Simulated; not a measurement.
# BaF2 (Frankdicksonite, Fm-3m): heat capacity C_V against temperature, fitted and tested on a withheld row

System: BaF2 (Frankdicksonite, Fm-3m), 1 Ba and 2 F in the cell. Cell as run: a = 4.417, b = 4.417, c = 4.417 Å, angles 60.0, 60.0, 60.0°, 3 atoms. From the study “Lattice dynamics of BaF2 (Frankdicksonite, Fm-3m)”.

Method: DFT PBE, scalar-relativistic, plane waves, PAW. Settings shared by all rows: cutoff 420 eV, 6×6×6 k-mesh, 2×2×2 q-mesh, fixed occupations. The program's warnings: phonon interpolation lacks quadrupole term. Without the field, the optical modes at Γ span 164 to 230 cm⁻¹. With the macroscopic field of the longitudinal modes the top of the zone-centre spectrum lies at 323 cm⁻¹, against 230 cm⁻¹ without it. The q mesh stands for a supercell only 8.8 Å across, so branches between the solved wavevectors are rough. Spin-orbit coupling is left out, which can matter for the heavy elements here. These are harmonic frequencies at zero temperature: anharmonic shifts, linewidths and thermal expansion are left out.

Harmonic thermodynamic functions per atom, from the density of states. Interpolated from a 2×2×2 q mesh, rough between the solved points.

Computed values, one withheld:

```tsv
temperature (K)	heat capacity C_V (J/mol-atom/K)
0	0.00
50	6.81
100	15.58
200	21.78
300	23.44
400	24.08
500	?
600	24.55
700	24.65
800	24.72
900	24.77
1000	24.80
```

Q: Choose a law, fit it, and give the withheld heat capacity C_V (temperature = 500 K).

**Law.** At high temperature the harmonic heat capacity approaches 3R as C_V = 3R (1 − Θ²/20T² + b/T⁴), a parabola in 1/T², with Θ the second-moment Debye temperature. Only rows above 0.85 × 3R are used. In symbols, C_V = c0 + c1 w + c2 w², w = 10⁴/T², with heat capacity C_V in J/mol-atom/K.

**Fit.** Least squares on 8 rows gives c0 = 24.9407, c1 = -14.19 and c2 = 6.1881.

```tsv
temperature (K)	w	computed	fit	computed − fit
200	0.25	21.78	21.780	0.000
300	0.11111	23.44	23.440	0.000
400	0.0625	24.08	24.078	0.002
600	0.027778	24.55	24.551	-0.001
700	0.020408	24.65	24.654	-0.004
800	0.015625	24.72	24.720	0.000
900	0.012346	24.77	24.766	0.004
1000	0.01	24.80	24.799	0.001
```

The intercept, 24.94, stands against 3R = 24.94 J/(mol K). From the linear term, Θ = √(−20 × 10⁴ c1 / c0) = 337 K.

**Prediction.** At temperature = 500 K, w = 0.04, so the law predicts 24.383 J/mol-atom/K. The computed value is 24.38 J/mol-atom/K, within one unit of its last digit of the prediction. The row lies between fitted rows, so this is an interpolation. The miss is of the size of the rounding of the printed values.

Cost of the run (DFPT phonons, PBE, BaF2, 3 atoms, k-mesh 6×6×6, cutoff 420 eV, q-mesh 2×2×2): 11 s of wall time on 4 threads of Arm Neoverse V1, shared host.

[Logs are printed without paths, hosts, clocks, repeated set-up lines and the standing remarks that a program may print on its own settings, such as how far it seeks lower states.]

[Hosts, paths, dates, database ids (printed as entryN), source tags and the programs' standing remarks are cut or masked in the printed files.]
